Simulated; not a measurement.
# Fe_Si in SiC (P6_3mc), charge −1, part 2 of 2

Wanted: the geometry of Fe_Si at charge −1 in SiC (P6_3mc), and the states that it brings. We take a cell of 108 host atoms with 1 Si taken out and 1 Fe put in.

Plane-wave PAW DFT, r2SCAN; relaxation and single points of a defect supercell at fixed charge in a uniform background.

So far: Set-up; Relaxation, r2SCAN.

### 3. Single point on the relaxed structure

Level of this step: plane-wave PAW DFT, r2SCAN; single point of a charged defect supercell on the structure relaxed with r2SCAN; PAW set soft_1.

The relaxed structure is kept and the sampling changed to a 2×2×2 shifted mesh. This run also reports how far each state near the gap is spread, and the spin density at the nuclei.

The sampling is now a 2×2×2 shifted mesh.

File qm1_M1.point/input.yaml:

```yaml
crystal:
  checkpoint: "../qm1_M1.relax.run"
  host: checkpoint
total_charge: -1
basis:
  ecutwfc: 500
  xc_grid: 2
hamiltonian:
  xc: r2scan
  pseudopotentials: { kind: paw, paw: { folder: soft_1 } }
kpoints:
  mp_grid: { grid: [2, 2, 2], shift: [0.5, 0.5, 0.5] }
magnetization:
  spin_polarized: true
  initial_magnetization: 1
  spin_locking: { lock_magnetization: hard }
scf:
  occupations: { method: fermi_dirac, width: 0.01 }
  max_iter: 80
output:
  forces: true
  eigenvalues: true
  charged_corrections:
    epsilon: [7.09, 7.09, 7.35]
    static_epsilon: [10.43, 10.43, 10.95]
    defect_position: [0.666667, 0.666667, 0.499722]
  eigenstates: { localisation: true }
  populations: true
  efg: {}
checkpoint:
  read: "../qm1_M1.relax.run"
  write: "../qm1_M1.point.run"
  compress: false
  write_wavefunctions: false
  write_every: 100000
```

The run is started by

```bash
$ dft run input.yaml --threads 4 --pin off --max-ram 15073MiB --backend cpu --events-out ev --progress --plain --runs-dir out
```

Numbers of over 12 decimals in the logs are rounded to 6 here.

The program printed:

```text
[... repeated set-up lines and file paths are left out, and long positions are rounded to six places ...]
Warning: This run holds its total moment fixed (magnetization.spin_locking.lock_magnetization: hard) and mixes its density by anderson or broyden (scf.mixing.algorithm, typed or taken by auto). [...]
crystal.checkpoint: the structure is that of <dir>, a `relax` run, at its step 6: its result, under r2scan at a charge of -1 e; 108 atoms read, 0 with a starting moment; crystal.structure_sha256 for this input is
Engine: dft, aarch64-unknown-linux-gnu
Pseudopotentials: kind: paw
Pseudopotential: Si, paw, valence charge 4, recommended cutoff 500 eV (meta_gga), soft_1/Si.paw
Pseudopotential: C, paw, valence charge 4, recommended cutoff 500 eV (meta_gga), soft_1/C.paw
Pseudopotential: Fe, paw, valence charge 16, recommended cutoff 500 eV (meta_gga), soft_1/Fe.paw
Functional definition: r2SCAN
  parameter k0 = 0.174
  parameter k1 = 0.065
  parameter a1 = 4.9479
  exchange = r2scan_x(k0 = k0, k1 = k1, a1 = a1)
  correlation = r2scan_c
Crystal: 108 atoms, lattice volume = 1116.095 Å³
Basis set: ecut = 500 eV, 28399 PW (Γ), exchange–correlation on 144×144×240 points (8 copies of the dense FFT grid, shifted against one another)
Bands: 331, of which v1, the nominal top of the filled ones, is band 223 counted from 1 (222 counted from 0)
Symmetry: 1 space group operations
Space group: P1 (ITA 1), of the structure as read, at distance tolerance 1.0e-4 Å
Magnetic group: BNS 1.1 (UNI 1), of the structure as read, at distance tolerance 1.0e-4 Å
k-points: 4 of 8 (time reversal used)
Non-local potential: Si, projectors of the file, l = 0: 2, l = 1: 2, l = 2: 1
Non-local potential: C, projectors of the file, l = 0: 2, l = 1: 2, l = 2: 1
Non-local potential: Fe, projectors of the file, l = 0: 3, l = 1: 2, l = 2: 3, l = 3: 1
PAW form: soft (Blöchl's): semilocal exchange-correlation on the pseudo side does not see the compensation charge
PAW frozen core: Si, regenerated for the run's functional (the file was generated under x = pbe(κ = 0.804, μ = 0.219515), c = pbe(β = 0.066725))
PAW frozen core: C, regenerated for the run's functional (the file was generated under x = pbe(κ = 0.804, μ = 0.219515), c = pbe(β = 0.066725))
PAW frozen core: Fe, regenerated for the run's functional (the file was generated under x = pbe(κ = 0.804, μ = 0.219515), c = pbe(β = 0.066725))
PAW one-centre angular grid: Si, 302 points (default); XC on 160 Gauss nodes
PAW one-centre angular grid: C, 302 points (default); XC on 219 of its mesh's 2255 points in the sphere
PAW one-centre angular grid: Fe, 590 points (default); XC on 160 Gauss nodes
Initial density: read from a saved state, or passed on in memory by an earlier SCF of this step, an earlier step, the calling program or the single point that the run made first
[...]
SCF iter   6: F=—  HF=-51963.698192 eV  |F-HF|=—  |Δ(HF+E_count)|=   3.29e-3  Δρ=2.69e-4 (↑2.69e-4 ↓1.27e-4)  dr2=5.66e-4  dr2_τ=7.44e-6  dr2_m=8.53e-5  M=1.000 μB ∫|m|=1.700 μB  β_m=1.20  ethr=2.95e-7  ⟨swp⟩=2.2  Hψ=4547  notcnv=0  κ⁻¹=1.1e-3(r=5)
SCF iter   7: F=—  HF=-51963.699027 eV  |F-HF|=—  |Δ(HF+E_count)|=   8.35e-4  Δρ=2.62e-4 (↑2.62e-4 ↓1.31e-4)  dr2=5.53e-4  dr2_τ=7.21e-6  dr2_m=7.30e-5  M=1.000 μB ∫|m|=1.701 μB  β_m=1.20  ethr=1.27e-7  ⟨swp⟩=2.0  Hψ=4428  notcnv=0  κ⁻¹=8.1e-5(r=6)
SCF iter   8: F=—  HF=-51963.703349 eV  |F-HF|=—  |Δ(HF+E_count)|=   4.32e-3  Δρ=2.28e-4 (↑2.28e-4 ↓1.22e-4)  dr2=4.36e-4  dr2_τ=5.83e-6  dr2_m=5.04e-5  M=1.000 μB ∫|m|=1.704 μB  β_m=1.20  ethr=1.24e-7  ⟨swp⟩=3.0  Hψ=6960  notcnv=0  κ⁻¹=4.7e-5(r=7)
SCF iter   9: F=—  HF=-51963.708628 eV  |F-HF|=—  |Δ(HF+E_count)|=   5.28e-3  Δρ=1.84e-4 (↑1.84e-4 ↓1.04e-4)  dr2=2.95e-4  dr2_τ=4.17e-6  dr2_m=3.35e-5  M=1.000 μB ∫|m|=1.708 μB  β_m=1.20  ethr=9.79e-8  ⟨swp⟩=3.2  Hψ=7273  notcnv=0  κ⁻¹=4.1e-5(r=8)
[...]
SCF iter  58: F=—  HF=-51963.717104 eV  |F-HF|=—  |Δ(HF+E_count)|=   1.54e-6  Δρ=1.31e-6 (↑9.77e-7 ↓1.31e-6)  dr2=4.42e-9  dr2_τ=3.67e-10  dr2_m=1.04e-8  M=1.000 μB ∫|m|=1.654 μB  β_m=1.20  ethr=1.05e-12  ⟨swp⟩=6.0  Hψ=10031  notcnv=0  κ⁻¹=4.4e-3(r=8)
SCF iter  59: F=—  HF=-51963.717109 eV  |F-HF|=—  |Δ(HF+E_count)|=   5.19e-6  Δρ=1.27e-6 (↑9.25e-7 ↓1.27e-6)  dr2=4.11e-9  dr2_τ=3.44e-10  dr2_m=9.40e-9  M=1.000 μB ∫|m|=1.653 μB  β_m=1.20  ethr=1.00e-12  ⟨swp⟩=8.0  Hψ=11517  notcnv=0  κ⁻¹=4.2e-3(r=8)
SCF iter  60: F=—  HF=-51963.717117 eV  |F-HF|=—  |Δ(HF+E_count)|=   7.12e-6  Δρ=1.24e-6 (↑9.39e-7 ↓1.24e-6)  dr2=5.07e-9  dr2_τ=3.30e-10  dr2_m=8.84e-9  M=1.000 μB ∫|m|=1.653 μB  β_m=1.20  ethr=1.00e-12  ⟨swp⟩=8.0  Hψ=12104  notcnv=0  κ⁻¹=5.6e-3(r=8)
SCF iter  61: F=—  HF=-51963.717117 eV  |F-HF|=—  |Δ(HF+E_count)|=   8.37e-8  Δρ=1.24e-6 (↑9.23e-7 ↓1.24e-6)  dr2=4.54e-9  dr2_τ=3.27e-10  dr2_m=8.72e-9  M=1.000 μB ∫|m|=1.653 μB  β_m=1.20  ethr=1.00e-12  ⟨swp⟩=3.0  Hψ=6240  notcnv=0  κ⁻¹=1.4e-3(r=8)
SCF iter  62: F=—  HF=-51963.717120 eV  |F-HF|=—  |Δ(HF+E_count)|=   3.32e-6  Δρ=1.22e-6 (↑9.11e-7 ↓1.22e-6)  dr2=4.62e-9  dr2_τ=3.07e-10  dr2_m=8.65e-9  M=1.000 μB ∫|m|=1.652 μB  β_m=1.20  ethr=1.00e-12  ⟨swp⟩=8.0  Hψ=11142  notcnv=0  κ⁻¹=9.4e-4(r=8)
SCF iter  63: F=—  HF=-51963.717124 eV  |F-HF|=—  |Δ(HF+E_count)|=   3.50e-6  Δρ=1.33e-6 (↑1.04e-6 ↓1.33e-6)  dr2=1.40e-8  dr2_τ=3.60e-10  dr2_m=8.93e-9  M=1.000 μB ∫|m|=1.652 μB  β_m=1.20  ethr=1.00e-12  ⟨swp⟩=8.0  Hψ=11407  notcnv=0  κ⁻¹=3.0e-6(r=7)
SCF iter  64: F=—  HF=-51963.717123 eV  |F-HF|=—  |Δ(HF+E_count)|=   3.74e-8  Δρ=2.64e-6 (↑2.44e-6 ↓2.64e-6)  dr2=2.98e-7  dr2_τ=2.10e-9  dr2_m=6.71e-9  M=1.000 μB ∫|m|=1.652 μB  ethr=1.00e-12  ⟨swp⟩=1.0  Hψ=8083  notcnv=0
Mixer restart at iter 64: flushing history
iteration 64: the SCF's residuals had fallen too slowly under its mixing. It goes on by minimising its free energy, and can end on another state than longer mixing would; [...]
SCF iter  65: F=—  HF=-51963.717127 eV  |F-HF|=—  |Δ(HF+E_count)|=   3.67e-6  Δρ=2.71e-6 (↑2.68e-6 ↓2.71e-6)  dr2=6.12e-8  dr2_τ=2.79e-9  dr2_m=6.57e-8  M=1.000 μB ∫|m|=1.652 μB  ethr=1.00e-12  ⟨swp⟩=2.0  Hψ=16868  notcnv=0
SCF iter  66: F=—  HF=-51963.717747 eV  |F-HF|=—  |Δ(HF+E_count)|=   6.20e-4  Δρ=6.12e-5 (↑5.79e-5 ↓6.12e-5)  dr2=1.85e-4  dr2_τ=1.56e-6  dr2_m=6.81e-6  M=1.000 μB ∫|m|=1.654 μB  ethr=1.00e-12  ⟨swp⟩=10.0  Hψ=24126  notcnv=0
```

Elapsed: 63 min, on 4 threads of Arm Neoverse V2, shared host; peak memory 13 GiB.

Reading the cycles: dr2 is the Hartree energy of the density residual (eV), the measure of convergence; HF is the Harris–Foulkes estimate of the energy, which meets the free energy F at convergence.

Residual by cycle:

cycle, log10 residual and a bar from the least value:
```
        1       -1.1 ##############################
        7       -3.3 #####################
       13       -4.4 ################
       19       -5.5 ############
       25       -6.7 #######
       31       -7.1 #####
       36       -4.0 ##################
       42       -7.0 #####
       48       -7.8 ##
       54       -8.2 
       60       -8.3 
       66       -3.7 ###################
```

The run was cut off at its time limit.

After 66 cycles the residual stands at 1.9e-4.

### 4. Summary of results

```json
{"charge": "−1", "total moment": "1.00 μB, locked in the input", "energy gained in the first finished relaxation of this state as set up": "3.87 eV, from the randomly displaced start", "largest displacement from the ideal sites": "0.09 Å", "neighbours of Fe101": "C 1.93, C 1.94, C 1.95, C 1.96, Si 3.04, Si 3.04, Si 3.06, Si 3.06, Si 3.06, Si 3.07, Si 3.07, Si 3.07, Si 3.08, Si 3.09 Å", "move of Fe101 off its site": "0.03 Å"}
```

In words: At charge −1 the cell relaxes by 3.87 eV from its start (a figure that depends in part on that start) in its first finished relaxation; after the last one (r2SCAN) atoms stand up to 0.09 Å from the ideal sites. The energy fell by 3.869 eV from the randomly displaced start; against the sites as typed, C107 ends farthest off, by 0.09 Å, once the mean shift is taken out. The character of the states at the filling edge was not obtained, because no run with that analysis finished for this charge. Limits: one k-point off the zone centre stands for the whole zone; r2SCAN makes the gap too small and tends to spread out bound carriers.

[Logs are printed without paths, hosts, clocks, repeated set-up lines and the standing remarks that a program may print on its own settings, such as how far it seeks lower states.]

[Hosts, paths, dates, database ids (printed as entryN), source tags and the programs' standing remarks are cut or masked in the printed files.]

[A defect's name tells the site on which it was built; relaxed atoms can leave that site.]

[For some hosts the program warned that the k-mesh of the response run may be too coarse for force constants and the static dielectric constant; such warnings are not shown here.]
